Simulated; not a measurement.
# Angle-resolved view of trilayer YCl, part 3 of 4

Aim: the bands that angle-resolved photoemission would see on trilayer YCl, and the vacuum level.

DFT, r2SCAN, plane-wave PAW, default files, scalar-relativistic.

So far, work function, upper face (eV): step 3 (relaxation) 4.75.

## 4. Bands by layer (continued)

A(k,E), top over k along the path and E. Zero: Fermi level.

Ten even steps from '_' (0.01 eV⁻¹) to '@' (3.28 eV⁻¹), each cell a mean:
```
++++==--::......::----::::::--====--::::::::::::::::::::--++
..::--==++**######**++++++++++**++--::..______________::::..
________________....==******++::::::::..__________..::..____
________________..::..________::::____..::::::::::..________
____________..::..________________::..______________________
____....::--::______________________..::::..________________
++++====::::::::::::::::::::::::::::::::--==========++++++++
..::::::__________________________________..::----::::::::..
________::::__________________________..::..________________
____________::::..______________..::::..____________________
__________________..::::::::::::..__________________________
____________________________________________________________
____________________________________________________________
____________________________________________________________
____________________..::::::....____________________________
________..--==++++##@@@@%%%%@@%%**++++++++========::..______
**##@@@@@@##++++++--..________::++++==++++++******%%@@@@##**
@@%%++++++++**++++==============++++****--............--##@@
..........______________....____________::==++++++++==--....
____________________________________________________________
____________________________________________________________
____________________________________________________________
```
Columns: k along the path (Å⁻¹) from 0 to 2.66; rows upwards: E (eV) from -7.7 to 3.00.

A(k,E), middle over k along the path and E. Zero: Fermi level.

Ten even steps from '0' (0.0 eV⁻¹) to '9' (4.6 eV⁻¹), each cell a mean:
```
665432123443334564333333333246
234679999876777764310000001232
000000011268987433320000013100
000000002310001230012333320000
000000132000000013200000000000
111234300000000000233100000111
876543333333333333334566667778
233200000000000000000134443332
000133100000000000013200000000
000000232100000023310000000000
000000000222322210000000000000
000000000000000000000000000000
000000000000000000000000000000
000000000000000000000000000000
000000000001110000000000000000
000112344688888754443332221000
345555455421111354333445566443
664334321111111112332111111456
222322111111111111123333334322
000000000000000000000000000000
000000000000000000000000000000
000000000000000000000000000000
```
Columns: k along the path (Å⁻¹) from 0 to 2.66; rows upwards: E (eV) from -7.7 to 3.00.

Peaks of A(k,E) at the labelled points: for each region the eleven nearest the zero at most, each over 6 % of that point's highest, and the highest may be left out; weight and spread sum the levels within three half widths or 0.3 eV, so near peaks share levels. Peaks of the spectral function, the first 40 of 71 rows:

```csv
point,weight on,E (eV),A (1/eV),weight near the peak,rms spread of levels (eV)
K,total,-5.86,11.53,10,0.104
K,total,-5.62,30.13,12,0.139
K,total,-5.4,12.96,10,0.093
K,total,-4.94,19.74,6,0.049
K,total,-0.4,13.02,3,0
K,total,-0.04,24.29,6,0.002
K,total,2.66,16.73,6,0.063
K,top,-5.66,4.309,1.999,0.134
K,top,-5.4,4.457,1.998,0.134
K,top,-5.04,4.196,1.001,0.009
K,top,-0.4,2.167,0.5,0
K,top,-0.04,4.027,0.999,0.001
K,top,2.66,3.844,1,0.025
K,middle,-5.86,2.961,2.26,0.118
K,middle,-5.6,6.622,2.261,0.119
K,middle,-4.94,4.256,1.061,0.008
K,middle,-0.4,4.289,0.988,0
K,middle,-0.04,8.033,1.979,0.001
K,middle,2.6,4.378,1.783,0.077
K,middle,2.74,4.572,1.783,0.077
Γ,total,-6.18,6.686,2,0.041
Γ,total,-5.7,8.569,2,0.008
Γ,total,-5.34,5.875,2,0.067
Γ,total,-5.24,5.842,2,0.067
Γ,total,-4.4,36.99,12,0.052
Γ,total,-2.16,6.415,3,0.103
Γ,total,-2.04,5.566,3,0.103
Γ,total,-0.18,7.09,3,0.084
Γ,total,2,35.15,9,0.015
Γ,total,2.54,23.57,6,0.016
Γ,top,-5.7,3.617,0.913,0.008
Γ,top,-4.38,7.843,2,0.011
Γ,top,-2.16,1.312,0.505,0.089
Γ,top,-0.18,1.385,0.498,0.072
Γ,top,2,5.867,1.488,0.013
Γ,top,2.52,3.964,1.001,0.014
Γ,middle,-6.2,1.723,0.521,0.041
Γ,middle,-5.34,1.403,0.534,0.067
Γ,middle,-5.24,1.549,0.534,0.067
Γ,middle,-4.48,7.016,2.395,0.05
```

The DOS has structure finer than the step of the table below, so its rows give means over 2 eV, whole bins alone (the curve runs from -25.8 to 2.77 eV). Peaks (eV: height): total -23.7: 84.2, -17.1: 38.0, -4.9: 32.3, 0.0: 29.5; Cl 3p -5.9: 18.4, -4.9: 28.4; Y 4d 0.0: 25.1, 2.6: 16.4; Y 5s -1.7: 1.75, -1.4: 1.77, -1.1: 1.57, -0.1: 1.45; Y 5p* -17.1: 0.701, -4.9: 0.366, 0.0: 1.65, 2.6: 0.798.

* holds the states left over by the projection beside any projected weight of its own. Table of DOS by E, zero at the Fermi level; means over each step; values in states/eV/cell:

```csv
E (eV),total,Cl 3p,Y 4d,Y 5s,Y 5p*,Cl 3s,Y 4p
-24,18.0,0.0843,0.100,0.0618,0,0.0802,17.7
-22,0,0,0,0,0,0,0
-20,0,0,0,0,0,0,0
-18,5.42,0.00831,0.277,0.212,0.104,4.82,0
-16,0.576,8.1e-4,0.0370,0.00845,0.0102,0.519,0
-14,0,0,0,0,0,0,0
-12,0,0,0,0,0,0,0
-10,0,0,0,0,0,0,0
-8,0,0,0,0,0,0,0
-6,10.9,9.31,0.915,0.470,0.118,0.0729,0
-4,7.12,6.35,0.602,0.0667,0.0666,0.0300,0
-2,1.69,0.267,0.472,0.822,0.116,0.0180,0
0,6.86,0.348,5.60,0.483,0.403,0.0276,0
```

Sums over each group's atoms; a table of it gives point samples, which can step over narrow peaks. The DOS of the group by E, zero at the Fermi level; 7 of 16 lines; values in states/eV:

```csv
E (eV),other layers: Cl 3p,layer 1: Cl 3p,middle: Y 4d,other layers: Y 4d,layer 3: Y 4d,layer 2: Y 4d,other layers: Y 5s
-24,0.177,0.0349,0.0936,0.0936,0.0468,0.0468,0.0690
-22,0,0,0,0,0,0,0
-20,0,0,0,0,0,0,0
-18,0,0,0,0,0,0,0
-16,0,0,0,0,0,0,0
-14,0,0,0,0,0,0,0
-12,0,0,0,0,0,0,0
-10,0,0,0,0,0,0,0
-8,0,0,0,0,0,0,0
-6,13.5,1.40,0.676,0.486,0.330,0.156,0.201
-4,0.0203,0.00766,5.7e-4,0.00107,3.3e-4,7.3e-4,2.4e-6
-2,0.385,0.0778,0.0538,0.0581,0.0293,0.0288,0.387
0,0.819,0.159,6.60,6.60,3.30,3.30,0.344
2,0.305,0.0634,2.79,2.79,1.40,1.39,0.0109
```

Simulated valence spectra by photon energy, shown to 13 eV, since a deeper line would dwarf them at some energies; the 100 % can be that line's tail at the edge; this run's widths, added to any smearing of the DOS itself: Gaussian 0.2 eV, Lorentzian 0.05 eV plus 0.03 an eV of depth. Table of intensity by binding energy, zero at the Fermi level; values in % of the maximum within 13 eV:

```csv
binding energy (eV),21.2 eV,40.8 eV,1486.7 eV,5950 eV,8047.8 eV
-1.0,0.439,0.542,0.514,0.853,0.975
-0.5,1.18,1.34,1.02,1.35,1.48
0.0,69.8,75.5,45.1,40.3,40.0
0.5,23.9,26.0,16.2,16.6,17.4
1.0,14.2,15.6,11.6,19.0,23.4
1.5,8.62,9.56,9.18,20.1,26.2
2.0,3.68,4.15,5.71,14.7,19.3
2.5,1.02,1.07,1.36,2.46,2.95
3.0,1.23,1.19,1.47,2.06,2.27
3.5,2.14,1.92,2.36,2.87,3.04
4.0,6.10,5.22,6.18,6.48,6.56
4.5,55.5,45.5,53.6,50.6,49.2
5.0,99.2,81.3,98.6,99.2,99.4
5.5,60.1,52.0,59.4,62.8,64.6
6.0,49.1,36.0,50.0,50.9,51.4
6.5,6.83,5.06,7.38,8.23,8.54
7.0,2.10,1.85,2.52,3.32,3.58
7.5,1.11,1.12,1.56,2.40,2.67
8.0,0.705,0.826,1.18,2.08,2.37
8.5,0.491,0.678,1.01,1.98,2.29
9.0,0.363,0.600,0.928,1.97,2.31
9.5,0.280,0.559,0.897,2.04,2.41
10.0,0.223,0.543,0.900,2.15,2.56
10.5,0.182,0.543,0.929,2.30,2.76
11.0,0.152,0.558,0.982,2.51,3.01
11.5,-,0.585,1.06,2.77,3.33
12.0,-,0.625,1.16,3.10,3.74
12.5,-,0.681,1.30,3.52,4.26
```

Maxima picked by a test of local sharpness, so broad peaks and shoulders can be missing; peaks within 0.45 eV of a curve's cut are left out. Valence peaks, by row:

```csv
photon energy (eV),binding energy (eV),height (% of the maximum within 13 eV),main shell,its share (%)
21.2,5.8,59.47,Cl 3p,84.31
21.2,4.95,100,Cl 3p,85.59
21.2,0.6,24.31,Y 4d,94.22
21.2,0.1,92.5,Y 4d,95.85
40.8,23.75,323.4,Y 4p,99.4
40.8,17.15,39.83,Cl 3s,84.68
40.8,5.1,83.08,Cl 3p,80.02
40.8,0.6,26.41,Y 4d,94.08
40.8,0.1,100,Y 4d,96.19
1487,23.75,510.6,Y 4p,99.45
1487,17.15,120.4,Cl 3s,95.49
1487,5.85,58.86,Cl 3p,86.95
1487,4.95,100,Cl 3p,87.6
1487,0.65,16.95,Y 4d,80.09
1487,0.1,60.11,Y 4d,88.31
5950,23.75,1437,Y 4p,99.57
5950,17.15,344.3,Cl 3s,96.66
5950,5.85,59.74,Cl 3p,79.15
5950,4.95,100,Cl 3p,80.89
5950,1.7,20.25,Y 5s,68.98
5950,1.5,20.22,Y 5s,68.84
5950,1.1,19.78,Y 5s,61.23
5950,0.75,20.35,Y 4d,42.96
5950,0.1,54.6,Y 4d,68.63
8048,23.75,1713,Y 4p,99.56
8048,17.15,429.1,Cl 3s,96.73
8048,5.85,60.38,Cl 3p,74.97
8048,5,100,Cl 3p,76.32
8048,1.7,26.59,Y 5s,75.83
8048,1.5,26.31,Y 5s,76.39
8048,1.1,24.76,Y 5s,70.63
8048,0.75,23.24,Y 5s,51.82
8048,0.1,54.71,Y 4d,59.65
```

The planar mean, electrostatic potential oscillates, so the rows of the table below give means over windows of 2.37 Å about each position, cut where the curve ends. Its maxima inside the range that stand out by 2 % of the span (Å: eV): 8.0: -3.56, 10.4: 1.30, 12.9: -3.71, 15.1: 4.27, 17.4: -3.76, 19.7: 1.32, 22.1: -3.76, 24.4: 4.27, 26.6: -3.71, 29.1: 1.30, 31.5: -3.56. Its minima: 7.4: -6.47, 9.0: -12.7, 11.8: -12.7, 13.6: -6.51, 16.7: -6.52, 18.3: -12.7, 21.2: -12.7, 22.8: -6.52, 25.9: -6.51, 27.6: -12.7, 30.5: -12.7, 32.1: -6.47.

From the Fermi level. Table of planar mean, electrostatic potential by z; means over each step:

```csv
z (Å),"planar mean, electrostatic potential (eV)"
1.19,4.74
3.56,4.74
5.93,2.69
8.29,-7.87
10.67,-3.82
13.04,-6.46
15.41,1.28
17.77,-8.05
20.14,-4.24
22.52,-5.41
24.89,0.702
27.25,-7.87
29.62,-4.80
32.00,-4.27
34.37,4.57
36.74,4.74
39.11,4.74
```

The intensity has structure finer than the step of the table below, so its rows give means over 1 eV, whole bins alone (the curve runs from -25.8 to 1.38 eV). Peaks (eV: height): Cl K-beta -5.0: 99.9; Cl K-beta, E along x -4.9: 94.3; Cl K-beta, E along y -4.9: 94.3; Cl K-beta, E along z -5.1: 118; Cl L2,3 -17.1: 99.2.

Shapes are the site's partial DOS without matrix elements, which overweights lines from ligand s bands. Table of intensity by emission energy less the core level's binding energy, zero at the Fermi level; means over each step; values in % of the unpolarised maximum:

```csv
emission energy less the core level's binding energy (eV),Cl K-beta,"Cl K-beta, E along x","Cl K-beta, E along y","Cl K-beta, E along z","Cl L2,3",Y L-beta2
-25,0.236,0.214,0.214,0.280,0.440,1.47
-24,0.526,0.486,0.486,0.606,1.27,2.46
-23,0.373,0.370,0.370,0.379,0.794,2.02
-22,0.187,0.185,0.185,0.191,0.636,1.29
-21,0.154,0.152,0.152,0.158,0.924,1.16
-20,0.156,0.154,0.154,0.160,1.69,1.45
-19,0.174,0.171,0.171,0.181,4.32,2.47
-18,0.217,0.205,0.205,0.242,27.7,5.37
-17,0.273,0.247,0.247,0.324,75.1,7.62
-16,0.276,0.267,0.267,0.292,12.2,4.34
-15,0.318,0.315,0.315,0.322,2.90,2.24
-14,0.389,0.388,0.388,0.390,1.31,1.61
-13,0.494,0.494,0.494,0.494,0.746,1.47
-12,0.651,0.651,0.651,0.649,0.484,1.57
-11,0.900,0.901,0.901,0.896,0.340,1.85
-10,1.33,1.34,1.34,1.32,0.254,2.40
-9,2.19,2.20,2.20,2.16,0.199,3.46
-8,4.33,4.38,4.38,4.22,0.167,5.82
-7,13.6,14.1,14.1,12.6,0.168,12.6
-6,57.3,57.4,57.4,57.2,0.637,28.6
-5,91.6,87.8,87.8,99.3,1.80,37.6
-4,33.9,38.2,38.2,25.4,0.240,24.4
-3,7.69,8.07,8.07,6.93,0.113,18.5
-2,4.91,4.44,4.44,5.84,0.401,32.8
-1,4.05,3.87,3.87,4.31,0.229,72.1
0,3.01,2.36,2.36,3.92,0.333,88.4
```

The spectra weight each projected shell by its atomic cross section (Dirac–Hartree–Slater) and angular factor, for unpolarised light with the analyser at 45° from the beam. Broadening, on top of any smearing of the DOS itself: a Gaussian of 0.2 eV and a Lorentzian of 0.05 eV plus 0.03 times the binding energy (full widths), Fermi edge at 300 K. Each atom is damped by exp[−depth/(λ cos θ)], θ = 0° from the normal, λ from the universal curve. Curves are cut 10 eV under the photon energy, above any shell that the free atom's threshold puts out of reach, or at the lower edge of the window: 11.2 eV at 21.2 eV, 25.9 eV at 40.8 eV, 25.9 eV at 1486.7 eV, 25.9 eV at 5950 eV and 25.9 eV at 8047.8 eV. A star in tables and legends marks shells that hold the states left over by the projection (0.8 % of the filled ones), a stand-in for orbitals that the files don't project on. Dipole terms alone, which is rough above 3 keV; no background, satellites or final-state effects.

How the area divides among the shells (%):

```csv
shell,21.2 eV,40.8 eV,1486.7 eV,5950 eV,8047.8 eV
Cl 3s,0.0,5.6,12.7,14.7,15.4
Cl 3p,63.9,14.6,13.0,4.8,3.8
Y 5s,0.1,0.3,0.7,1.5,1.9
Y 4p,0.0,66.6,68.9,77.6,77.9
Y 4d,35.9,12.7,4.6,1.3,1.0
```

Cross sections used, in Mb an electron:

```csv
shell,21.2 eV,40.8 eV,1486.7 eV,5950 eV,8047.8 eV
Cl 3s,-,0.19,0.0012,4.5e-5,2.0e-5
Cl 3p,2.7,0.12,3.8e-4,4.0e-6,1.4e-6
Y 5s,0.034,0.035,2.0e-4,1.3e-5,6.6e-6
Y 4p,-,0.84,0.0021,6.8e-5,2.9e-5
Y 4d,4.2,0.46,4.0e-4,3.3e-6,1.0e-6
```

Regions along c: top from 29.0 to 36.2 Å, middle from 16.6 to 22.9 Å.

States with weight above 0.08 nearest the zero at K of the zone, within the window kept, -6.2 to 3.1 eV (levels that the program groups as degenerate share a row):

```csv
E (eV),"weight, total","weight, top","weight, middle"
-0.40,1.00,0.00,0.99
-0.40,2.00,0.50,0.00
-0.03,2.00,0.08,1.13
-0.03,2.00,0.10,0.85
-0.03,1.00,0.41,0.00
-0.03,1.00,0.41,0.00
2.58,2.00,0.05,0.87
2.66,1.00,0.45,0.00
2.66,1.00,0.45,0.00
2.74,2.00,0.06,0.91
```

States with weight above 0.08 nearest the zero at Γ of the zone, within the window kept, -6.2 to 3.1 eV (levels that the program groups as degenerate share a row):

```csv
E (eV),"weight, total","weight, top","weight, middle"
-2.02,1.00,0.13,0.46
-0.28,1.00,0.15,0.39
-0.18,1.00,0.25,0.01
-0.07,1.00,0.10,0.50
1.98,2.00,0.20,1.09
1.98,1.00,0.12,0.42
1.99,2.00,0.50,0.00
2.00,1.00,0.24,0.00
2.00,2.00,0.30,0.82
2.03,1.00,0.13,0.47
```

The largest force component on a free atom is 0.040 eV/Å, a little over the usual target of 0.03 eV/Å. At the Fermi level the DOS is 27.31 states/eV a cell, and on the broadened curves Y 4d holds 85 % of the total there.

Run time: 29 s on 4 threads of AMD EPYC 9R14 (Zen 4), shared host (SCF, states at listed k-points, fields at the nuclei and DOS, r2SCAN, YCl, 12 atoms, k-mesh 12×12×1, cutoff 500 eV).

[end of part 3 of 4]

[Logs are printed without paths, hosts, clocks, repeated set-up lines and the standing remarks that a program may print on its own settings, such as how far it seeks lower states.]

[Hosts, paths, dates, database ids (printed as entryN), source tags and the programs' standing remarks are cut or masked in the printed files.]

[Maps of the electrostatic potential energy from the program leave out the sawtooth potential of an applied field or a dipole correction, so their vacuum need not be flat; work functions include it.]
